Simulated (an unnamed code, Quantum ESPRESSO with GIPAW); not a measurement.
# C_Q, η_Q and the second-order shift of 23Na in NaOH

A plane-wave PAW calculation (PBEsol, the unnamed code) gives this electric field gradient, in 10²¹ V/m² and Cartesian axes, at one Na site of NaOH (atom 1; NaO6; site symmetry 3m):

```
     -0.3949        0.0000        0.0000
      0.0000       -0.3949        0.0000
      0.0000        0.0000        0.7898
```

23Na has spin 3/2, Q = 0.104 barn and |γ|/2π = 11.2688 MHz/T. The cell is the R3m form of a database entry, atoms relaxed, static and at 0 K. The PAW files were made for PBE.

**Task.** Find C_Q, η_Q and ν_Q, and the shift and width of the central transition under fast MAS at 9.4 T and 18.8 T.

1. The tensor is symmetric and traceless. Its eigenvalues, ordered by size, are V_xx = -0.3949, V_yy = -0.3949 and V_zz = 0.7898.

2. η_Q = (V_xx − V_yy)/V_zz = 0.000.

3. C_Q = eQV_zz/h. One unit of 10²¹ V/m² with one barn gives 24.18 MHz, so C_Q = 24.18 × 0.104 × 0.7898 = 1.986 MHz. A spectrum shows its size, not its sign.

4. ν_Q = 3C_Q/[2I(2I−1)] = 0.993 MHz in size, and P_Q = |C_Q|√(1 + η²/3) = 1.986 MHz.

5. The resonances lie at ν0 = 105.93 and 211.85 MHz, so ν_Q/ν0 is 0.009 at most and second order holds. The centre of gravity moves by δ_Q = −(3/40)(P_Q/ν0)² F × 10⁶ ppm, with F = [I(I+1) − 3/4]/[I²(2I−1)²] = 0.3333: -8.79 ppm at 9.4 T and -2.20 ppm at 18.8 T.

6. Summing the second-order term over orientations gives a full width of 18.8 ppm (2.0 kHz) and 4.71 ppm (1.00 kHz). In ppm both fall as 1/B²: (9.4/18.8)² = 0.250. The spinning rate must pass the static width for this shape to show cleanly.

Cost of the run (unnamed code, SCF and fields at the nuclei, PBEsol, NaHO, 3 atoms, k-mesh 7×7×7, cutoff 420 eV): 1.2 s of wall time on 4 threads of Arm Neoverse V1, shared host.

[Banner, clock, file and message-heading lines were taken out of the pw.x and gipaw.x logs.]

[Logs are printed without paths, hosts, clocks, repeated set-up lines and the standing remarks that a program may print on its own settings, such as how far it seeks lower states.]

[Hosts, paths, dates, database ids (printed as entryN), source tags and the programs' standing remarks are cut or masked in the printed files.]

[This study's Quantum ESPRESSO runs used a patched development version (8.0dev).]
